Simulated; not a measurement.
# The substitutional impurity Na_B in BP (F-43m) at charge 0, part 2 of 2

One charge state (0) of a substitutional impurity in BP (F-43m), run in a cell of 54 host atoms with 1 B taken out and 1 Na put in.

Plane-wave PAW DFT, r2SCAN; relaxation and single points of a defect supercell.

So far: The structure; Relaxing the atoms, r2SCAN.

## Step 3: Single point

Level of this step: plane-wave PAW DFT, r2SCAN; single point of a neutral defect supercell on the structure relaxed with r2SCAN; PAW set soft_1.

This run also reports how far each state near the gap is spread.

q0.point/input.yaml

```yaml
crystal:
  checkpoint: "../q0.relax.run"
  host: checkpoint
basis:
  ecutwfc: 500
  xc_grid: 2
hamiltonian:
  xc: r2scan
  pseudopotentials: { kind: paw, paw: { folder: soft_1 } }
kpoints:
  mp_grid: { grid: [2, 2, 2], shift: [0.5, 0.5, 0.5] }
scf:
  occupations: { method: fixed }
  max_iter: 60
output:
  forces: true
  eigenvalues: true
  charged_corrections:
    epsilon: 9.31
    static_epsilon: 9.42
    defect_position: [0.666667, 0.333333, 0.666667]
  eigenstates: { localisation: true }
  populations: true
  band_densities: [{ bands: [v1, v1] }, { bands: [c1, c1] }]
  write_density: true
  write_potential: true
  volumetric_format: npy
  elf: true
checkpoint:
  read: "../q0.relax.run"
  write: "../q0.point.run"
  compress: false
  write_wavefunctions: false
  write_every: 100000
```

Command:

```sh
> dft run input.yaml --threads 4 --pin off --max-ram 7536MiB --backend cpu --events-out ev --progress --plain --runs-dir out
```

Numbers of over 12 decimals in the logs are rounded to 6 here.

Log:

```text
[...]
crystal.checkpoint: the structure is that of <dir>, a `relax` run, at its step 15: its result, under r2scan at a charge of 0 e; 54 atoms read, 0 with a starting moment; crystal.structure_sha256 for this input is
[...]
Crystal: 54 atoms, lattice volume = 630.129 Å³
Basis set: ecut = 500 eV, 16049 PW (Γ), exchange–correlation on 144×144×144 points (8 copies of the dense FFT grid, shifted against one another)
Bands: 165, of which v1, the nominal top of the filled ones, is band 111 counted from 1 (110 counted from 0)
Symmetry: 1 space group operations
[...]
k-points: 4 of 8 (time reversal used)
[...]
SCF iter   1: F=—  HF=-26075.900374 eV  |F-HF|=—  |Δ(HF+E_count)|=         —  Δρ=2.21e-6  dr2=2.46e-8  dr2_τ=9.39e-10  ethr=3.51e-11  ⟨swp⟩=3.0  Hψ=1553  notcnv=0
[...]
SCF iter   2: F=-26075.900374 eV  HF=-26075.900374 eV  |F-HF|=4.57e-9  |Δ(HF+E_count)|=   7.72e-9  Δρ=1.39e-6  dr2=1.02e-8  dr2_τ=3.43e-10  ethr=1.11e-11  ⟨swp⟩=9.0  Hψ=3286  notcnv=0
SCF 1 converged in 2 iterations: F = -26075.900374 eV  dr2 = 1.02e-8
[...]
SCF converged after 2 iterations
Free energy (F): -26075.900374 eV
[...]
Internal energy: -26075.900374 eV  (E = F + TS)
E sigma→0 (E₀):  -26075.900374 eV
Fermi energy:    9.913239 eV
[...]
--- Forces (eV/Å), atoms counted from 1 ---
  atom   1  B     -0.00000485     0.00008430    -0.00106288
  atom   2  P     -0.00607668    -0.00820506    -0.00191688
  [... 19 atoms left out ...]
  atom  22  P      0.00849562     0.00491821     0.01037520
  [... 1 atom left out ...]
  atom  24  P      0.00770103     0.00913721    -0.00026298
  [... 3 atoms left out ...]
  atom  28  P      0.00318301    -0.01420217     0.00203746
  atom  29  B     -0.00174610    -0.00311625    -0.00344888
  [... 10 atoms left out ...]
  atom  40  P      0.00743472     0.01275615     0.00261243
  atom  41  B     -0.00508497    -0.00151165    -0.00485279
  [... 1 atom left out ...]
  atom  43  B     -0.00564137    -0.00144318    -0.00232293
  [... 1 atom left out ...]
  atom  45  B     -0.00203460    -0.00323806    -0.00230856
  [... 1 atom left out ...]
  atom  47  Na    -0.01949832     0.00212000    -0.00034409
  [... 5 atoms left out ...]
  atom  53  B      0.00004446    -0.00208544     0.00363443
  [... 1 atom left out ...]
  max |Σ_I F_I| component: 5.73e-3 eV/Å
--- Band table (eV) ---
[...]
[... further k-points left out ...]
--- Löwdin populations: 54 sites ---
  site symbol       q [e]
     0      B      3.6416
     1      P      4.2492
  [... 19 atoms left out ...]
    21      P      4.8004
  [... 1 atom left out ...]
    23      P      4.5708
  [... 3 atoms left out ...]
    27      P      4.5738
    28      B      3.6440
  [... 10 atoms left out ...]
    39      P      4.5944
    40      B      3.6358
  [... 1 atom left out ...]
    42      B      3.6632
  [... 1 atom left out ...]
    44      B      3.6355
  [... 1 atom left out ...]
    46     Na      8.3013
  [... 5 atoms left out ...]
    52      B      3.6632
  [... 1 atom left out ...]
  spilling = 0.008512 (of n_electrons = 222.000000)
--- Band densities, each state counted as filled ---
  window                                       electrons  max residual (eV)  cut levels
  bands: [v1, v1]                               2.000000             3.1e-9           0
  bands: [c1, c1]                               2.000000             2.2e-5           0
```

The job ended after 10 s (4 threads of Intel Xeon 6975P-C (Granite Rapids), shared host; peak memory 2.7 GiB).

From eigenstates.tsv, first k-point; energies on the run's zero. The participation number counts the atoms that a state is spread over, of 54; bands count from 0.

| spin | band | energy (eV) | occupation | participation | largest share on | share |
| --- | --- | --- | --- | --- | --- | --- |
| both | 105 | 7.922 | 2.00 | 43.2 | P22 | 0.04 |
| both | 106 | 7.930 | 2.00 | 46.1 | P22 | 0.04 |
| both | 107 | 8.670 | 2.00 | 40.7 | B19 | 0.03 |
| both | 108 | 8.690 | 2.00 | 41.4 | P40 | 0.04 |
| both | 109 | 9.419 | 2.00 | 9.3 | P22 | 0.29 |
| both | 110 | 9.913 | 2.00 | 19.5 | P40 | 0.16 |
| both | 111 | 10.053 | 0.00 | 14.7 | P24 | 0.16 |
| both | 112 | 11.163 | 0.00 | 48.1 | P12 | 0.03 |
| both | 113 | 11.176 | 0.00 | 48.4 | P40 | 0.04 |
| both | 114 | 11.213 | 0.00 | 50.7 | P50 | 0.03 |
| both | 115 | 11.457 | 0.00 | 43.7 | P42 | 0.03 |

Under r2SCAN at the first k-point of a 2×2×2 shifted mesh, the highest filled state is spread over 19 of 54 atoms, and the lowest empty one, 0.14 eV above it, is spread over 15 of 54 atoms.

Löwdin populations of the atoms near the centre, and their excess over far atoms of the same element, which can also hold differences between inequivalent host sites (the log counts sites from 0):

| atom | distance from the centre (Å) | electrons | excess |
| --- | --- | --- | --- |
| Na47 | 0.68 | 8.301 | - |
| P22 | 1.92 | 4.800 | 0.524 |
| P28 | 2.38 | 4.574 | 0.298 |
| P24 | 2.38 | 4.571 | 0.295 |
| P40 | 2.65 | 4.594 | 0.318 |
| B29 | 3.17 | 3.644 | 0.006 |
| B41 | 3.19 | 3.636 | -0.002 |
| B45 | 3.19 | 3.635 | -0.002 |

Smooth density of the highest filled band in the ac plane at fractional y = 0.333, through the centre, with atoms of B and Na within 0.45 Å of it.

Ten steps, logarithmic in the rise over the least value, from '0' (0.00 Å⁻³) to '9' (0.12 Å⁻³), each cell a mean:
```
011011223432222234421111000
001001223443344432322122210
000001122222356654211123331
000001221111245665421012332
000000222111123455421001232
110001123311232233220000122
232222333442355431354011122
355434565553367764245223333
256555667554368987523234433
235555566544447999741245543
223444455434444799863245653
232233333322444367764234553
123212221100245434543213443
112210122000024554322111233
332110122100012455531001223
465422122111123455543101233
477654222122124666533212333
357764321112224566532222333
134554221001223455531111332
112233453100124444321000122
000013565310113454321000011
000003677521222455421000011
100002577631233345532000011
010001245421233443332100001
```
Columns run along a (9.6 Å), rows up along c (9.6 Å). Atoms in or near the plane, at fractional coordinates: B at (0.00, 0.00), B at (0.00, 0.32), B at (0.01, 0.66), B at (0.33, 0.00), B at (0.33, 0.33), B at (0.34, 0.67), B at (0.66, 0.01), B at (0.66, 0.34), Na at (0.72, 0.68).

Smooth density of the lowest empty band in the ac plane at fractional y = 0.333, through the centre, with atoms of B and Na within 0.45 Å of it.

Values in Å⁻³, 13 rows by 16 columns, each cell a mean:
```
0.001 0.001 0.001 0.002 0.004 0.011 0.008 0.006 0.012 0.009 0.002 0.002 0.003 0.003 0.001 0.001
0.000 0.000 0.000 0.002 0.004 0.004 0.003 0.010 0.042 0.056 0.022 0.003 0.001 0.004 0.005 0.002
0.001 0.000 0.000 0.001 0.001 0.001 0.001 0.003 0.014 0.031 0.021 0.005 0.000 0.001 0.004 0.005
0.001 0.001 0.001 0.001 0.003 0.002 0.001 0.001 0.002 0.003 0.004 0.017 0.004 0.001 0.001 0.003
0.004 0.007 0.007 0.002 0.004 0.006 0.003 0.003 0.003 0.002 0.001 0.008 0.008 0.006 0.010 0.005
0.002 0.003 0.007 0.006 0.002 0.004 0.002 0.001 0.003 0.005 0.003 0.001 0.002 0.010 0.020 0.010
0.003 0.003 0.001 0.002 0.002 0.001 0.001 0.000 0.001 0.005 0.004 0.002 0.001 0.004 0.012 0.009
0.002 0.002 0.001 0.001 0.002 0.002 0.000 0.000 0.002 0.005 0.006 0.003 0.001 0.002 0.006 0.008
0.013 0.016 0.006 0.001 0.002 0.002 0.001 0.000 0.002 0.007 0.008 0.003 0.001 0.002 0.005 0.009
0.015 0.032 0.022 0.008 0.004 0.002 0.001 0.002 0.003 0.003 0.005 0.005 0.002 0.001 0.004 0.002
0.001 0.004 0.006 0.015 0.019 0.004 0.000 0.001 0.007 0.017 0.008 0.002 0.001 0.001 0.002 0.002
0.000 0.000 0.002 0.017 0.042 0.015 0.002 0.003 0.002 0.010 0.015 0.004 0.001 0.000 0.001 0.001
0.001 0.000 0.000 0.004 0.023 0.016 0.003 0.007 0.005 0.002 0.005 0.002 0.001 0.000 0.001 0.001
```
Columns run along a (9.6 Å), rows up along c (9.6 Å). Atoms in or near the plane, at fractional coordinates: B at (0.00, 0.00), B at (0.00, 0.32), B at (0.01, 0.66), B at (0.33, 0.00), B at (0.33, 0.33), B at (0.34, 0.67), B at (0.66, 0.01), B at (0.66, 0.34), Na at (0.72, 0.68).

ELF in the ac plane at fractional y = 0.333, through the centre, with atoms of B and Na within 0.45 Å of it. It is the smooth field of the valence electrons, not physical close to the nuclei.

Ten even steps from '0' (0.03) to '9' (0.93), each cell a mean:
```
038977984038866884138977884
558986798548986788558986798
645885478745788887546886578
522367777521367875322467777
510026898520013420000036898
631003788731000001441014798
444213554443333203545202564
037755751037778731444502551
128987885128988993245512675
647996699647987899412103788
754676468755775589830015777
553246777532356688851026776
542015898620025898741015888
742003789730014788741003688
553113554443223543443113555
035445750037656750036656740
038877885138977885138977884
548986798548986798658986798
756886578645786478645785478
532467776521356777521367777
510026898410025898620026898
630014798631013689740014799
443114554454334543443113554
036646740047656750036646640
```
Columns run along a (9.6 Å), rows up along c (9.6 Å). Atoms in or near the plane, at fractional coordinates: B at (0.00, 0.00), B at (0.00, 0.32), B at (0.01, 0.66), B at (0.33, 0.00), B at (0.33, 0.33), B at (0.34, 0.67), B at (0.66, 0.01), B at (0.66, 0.34), Na at (0.72, 0.68).

From the caveats of place-levels on the r2SCAN run of this state at a 2×2×2 shifted mesh, each cut to its opening words:

- charge 0: the far atoms show a dipole or second moment of the defect's charge, for which the correction takes or leaves out 0.257 eV: further moments aren't read, and [...]

## Step 4: Results

| Quantity | Value |
| --- | --- |
| charge | 0 |
| total moment | none, the run has no spin polarisation |
| energy over the lowest state of this charge, uncorrected | 0.08 eV |
| energy gained in the first finished relaxation of this state as set up | 7.38 eV, from the randomly displaced start |
| largest displacement from the ideal sites | 0.69 Å |
| neighbours of Na47 | P 2.33, P 2.37, P 2.37, P 2.58, B 2.63, B 2.80, B 2.81 Å |
| move of Na47 off its site | 0.68 Å |
| highest filled state at the first k-point | spread over 19 of 54 atoms |
| lowest empty state at the first k-point | 0.14 eV above it, spread over 15 of 54 atoms |

What this shows: At charge 0 the cell relaxes by 7.38 eV from its start (a figure that depends in part on that start) in its first finished relaxation; after the last one (r2SCAN) atoms stand up to 0.69 Å from the ideal sites; at the first k-point the highest filled state is spread over 19 of 54 atoms and the lowest empty one lies 0.14 eV above it. place-levels (r2SCAN) holds charge 0 at 2 μB (lowest) and 0 μB (0.08 eV over the lowest), and puts (+1/0) at 0.37 eV and (0/−1) at 0.99 eV above the valence top, with a gap of 1.41 eV. Another run of this charge, with another spin or start, lies 0.08 eV lower under r2SCAN at a 2×2×2 shifted mesh, a margin that sampling or further relaxation can turn. The energy fell by 7.383 eV from the randomly displaced start; against the sites as typed, P40 ends farthest off, by 0.69 Å. Na47 ends 0.68 Å from where it was put, so the defect's name tells the start alone. What this leaves open: r2SCAN makes the gap too small and tends to spread out bound carriers.

[Logs are printed without paths, hosts, clocks, repeated set-up lines and the standing remarks that a program may print on its own settings, such as how far it seeks lower states.]

[Hosts, paths, dates, database ids (printed as entryN), source tags and the programs' standing remarks are cut or masked in the printed files.]

[A defect's name tells the site on which it was built; relaxed atoms can leave that site.]

[For some hosts the program warned that the k-mesh of the response run may be too coarse for force constants and the static dielectric constant; such warnings are not shown here.]
